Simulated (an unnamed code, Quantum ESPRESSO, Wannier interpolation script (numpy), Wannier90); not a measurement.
**GaSb: intrinsic spin Hall effect**

How well does GaSb turn a charge current into a spin current?

Calculated with the unnamed code; PBE, plane waves, spinors with spin–orbit coupling; Wannier interpolation.

Most raw output is cut from this account.

The database entry behind the starting cell differs from later determinations by our own check (about 0.4 % long), so it need not match the best structure at ambient conditions.

## 1. Starting point

It takes space group F-43m (No. 216, cubic). The conventional cell has a = 6.118 Å, b = 6.118 Å, c = 6.118 Å, α = 90.00°, β = 90.00°, γ = 90.00°. Nearest to Ga lie 4 Sb at 2.65 Å. Nearest to Sb lie 4 Ga at 2.65 Å. Farther neighbours are not listed.

Coordinates:

```cif
data_structure
_symmetry_space_group_name_H-M 'P 1'
_symmetry_Int_Tables_number 1
_cell_length_a 4.3261
_cell_length_b 4.3261
_cell_length_c 4.3261
_cell_angle_alpha 60.000
_cell_angle_beta 60.000
_cell_angle_gamma 60.000
_cell_volume 57.25
loop_
_atom_site_label
_atom_site_type_symbol
_atom_site_fract_x
_atom_site_fract_y
_atom_site_fract_z
_atom_site_occupancy
Ga1 Ga 0.00000 0.00000 0.00000 1
Sb2 Sb 0.25000 0.25000 0.25000 1
```

The cell is taken from the Crystallography Open Database. 

## 2. SCF on spinors

A spin Hall current needs spin–orbit coupling here, so the states are spinors from the start. The run fixes the density and the energy scale for the windows of the Wannier step. A path through the zone is solved too, as a test for the model.

input.yaml reads:

```yaml
crystal:
  lattice:
    - [0.0, 3.059, 3.059]
    - [3.059, 0.0, 3.059]
    - [3.059, 3.059, 0.0]
  atoms:
    - { symbol: Ga, position: [0.0, 0.0, 0.0] }
    - { symbol: Sb, position: [0.25, 0.25, 0.25] }
kpoints:
  mp_grid: { grid: [6, 6, 6] }
  band_path:
    path:
      - [0.0, 0.0, 0.0]
      - [-0.5, -0.5, 0.0]
      - [-0.375, -0.375, 0.25]
      - [-0.375, 0.0, 0.375]
      - [0.0, 0.0, 0.0]
      - [0.0, 0.0, 0.5]
    npoints: 15
scf:
  occupations: { method: fermi_dirac, width: 0.05 }
  n_extra_bands: 10
  max_iter: 120
hamiltonian:
  xc: pbe
magnetization:
  noncollinear: true
  spin_orbit: true
output:
  write_bands: true
  eigenvalues: true
checkpoint:
  write: ck
```

Run with:

```console
$ dft run input.yaml --threads 2 --pin off --max-ram 6144MiB --backend cpu --events-out ev --progress --plain --runs-dir out
```

Elapsed: 11 s, on 2 threads of Arm Neoverse V2, shared host; peak memory 0.49 GiB; 22 s of CPU time.

Read from the output:

```yaml
fermi_energy: 7.935 eV
```

The run, held to time reversal, converged; its Fermi energy lies at 7.93 eV on this program's zero.

## 3. Wannier functions

The dense sums are done on a tight-binding model made from this coarse mesh. The frozen window covers the Fermi energy, where the model has to be best; the outer window reaches high to give the trial orbitals states to project on.

Trial orbitals: Ga 4s, Ga 4p, Sb 5s and Sb 5p (16 spinor functions). The windows are counted from the Fermi energy of the run before: outer to 13.6 eV above it, frozen to 2.3 eV.

input.yaml, the sections that differ from step 2:

```yaml
kpoints:
  mp_grid: { grid: [6, 6, 6] }
checkpoint:
  read: ck
output:
  wannier:
    kmesh: [4, 4, 4]
    projections:
      - { species: Ga, l: s, shell: 4 }
      - { species: Ga, l: p, shell: 4 }
      - { species: Sb, l: s, shell: 5 }
      - { species: Sb, l: p, shell: 5 }
    seedname: w
    disentanglement: { window: [-3.9, 21.52], frozen_window: [-3.9, 10.22] }
# crystal, scf, hamiltonian, magnetization: as in step 2
```

Elapsed: 14 s, on 2 threads; peak memory 0.57 GiB.

The run wrote the overlaps, projections and energies for the next step.

## 4. Sums over the zone

Now the model is summed over the zone. Several meshes show the convergence; the finer ones use the symmetry of the state to skip equivalent points.

A script picks the subspace from the projections, lowers the spread by a short descent, and takes spin and orbital operators from the orthonormalised projections. Pairs of states closer than 0.02 eV are damped in the spin and orbital sums (the key broadening serves the optics alone). Meshes are rounded to multiples of the Wannier mesh, and the results are averaged over the point group, which imposes its zeros and equalities. The tops of the windows are set anew from the energies on the Wannier mesh. 

berry.in reads:

```
seed = w
model = projections
fermi_energy = 7.93474
temperature = 100
threads = 2
electrons = 8
meshes = 28 28 28  60 60 60  88 88 88
reduce_mesh = true
outer_window = -3.9 20.01
frozen_window = -3.9 10.47
subspace_iterations = 15
spread_steps = 150
start = atomic
broadening = 0.2
plane = -0.5 -0.5 -0.0  1 0 0  0 1 0
plane_points = 61
node_window = 0.2
node_mesh = 14
bands_file = bands.tsv
path = 0 0 0  -0.5 -0.5 0  -0.375 -0.375 0.25  -0.375 0 0.375  0 0 0  -0 -0 0.5
check_window = 1.5
```

Run with:

```console
$ python berry.py berry.in
```

Wall time 13 s (2 threads); peak memory 0.15 GiB; 23 s of CPU time.

The model misses the run's bands near the Fermi energy by more than 50 meV r.m.s. or 400 meV, so its sums are not taken as properties.

This step gave:

* least singular value of the projections: 0.3414
* miss along the path near the Fermi energy, r.m.s.: 0.05256 eV
* miss along the path near the Fermi energy, largest: 0.2190 eV

## 5. A changed input

One choice of the model is changed to see whether the results hang on it: a higher frozen window.

berry.in reads:

```
seed = w
model = projections
fermi_energy = 7.93474
temperature = 100
threads = 2
electrons = 8
meshes = 28 28 28  60 60 60
reduce_mesh = true
outer_window = -3.9 20.01
subspace_iterations = 15
spread_steps = 150
start = atomic
broadening = 0.2
frozen_window = -3.9 10.52
bands_file = bands.tsv
path = 0 0 0  -0.5 -0.5 0  -0.375 -0.375 0.25  -0.375 0 0.375  0 0 0  -0 -0 0.5
check_window = 1.5
```

Run with:

```console
$ python berry.py berry.in
```

The job ended after 7.4 s (2 threads; peak memory 0.15 GiB).

Numbers from this step:

| Item | Value |
| --- | --- |
| gauge-invariant spread | 25.76 Å² |
| miss along the path near the Fermi energy, r.m.s. | 0.05235 eV |
| miss along the path near the Fermi energy, largest | 0.2190 eV |
| total spread | 38.63 Å² |

The miss along the path goes from 53 to 52 meV r.m.s. That is beyond the limits, so its sums don't count.

## 6. A variant

One choice of the model is changed to see whether the results hang on it: a narrow outer window.

berry.in, as its differences from that of step 5:

```diff
@@ -8,3 +8,3 @@
 reduce_mesh = true
-outer_window = -3.9 20.01
+frozen_window = -3.9 10.47
 subspace_iterations = 15
@@ -13,3 +13,3 @@
 broadening = 0.2
-frozen_window = -3.9 10.52
+outer_window = -3.9 16.82
 bands_file = bands.tsv
```

Run with:

```console
$ python berry.py berry.in
```

Run time: 7.1 s. Hardware: 2 threads; peak memory 0.15 GiB; 13 s of CPU time.

Read from the output:

* gauge-invariant spread: 30.55 Å²
* miss along the path near the Fermi energy, r.m.s.: 0.09972 eV
* miss along the path near the Fermi energy, largest: 0.3473 eV
* total spread: 46.94 Å²

The miss along the path goes from 53 to 100 meV r.m.s. That is beyond the limits, so its sums don't count.

## 7. Results

| Property | Result |
| --- | --- |
| Hall conductivities | none obtained |

No Hall value is taken from this chain: the model missed its limits, as told above.

[Logs and program files are shortened in this print: banners, set-up blocks, solver, clock and traceback lines can be left out without a mark of their own.]

[Logs are printed without paths, hosts, clocks, repeated set-up lines and the standing remarks that a program may print on its own settings, such as how far it seeks lower states.]

[Hosts, paths, dates, database ids (printed as entryN), source tags and the programs' standing remarks are cut or masked in the printed files.]

[Where a cell is said to come from a database of computed structures, the database is the Materials Project.]

[Lattice constants of own cells that a recipe calls measured were typed without a cited source.]

[This study's Quantum ESPRESSO runs used version 7.5.]
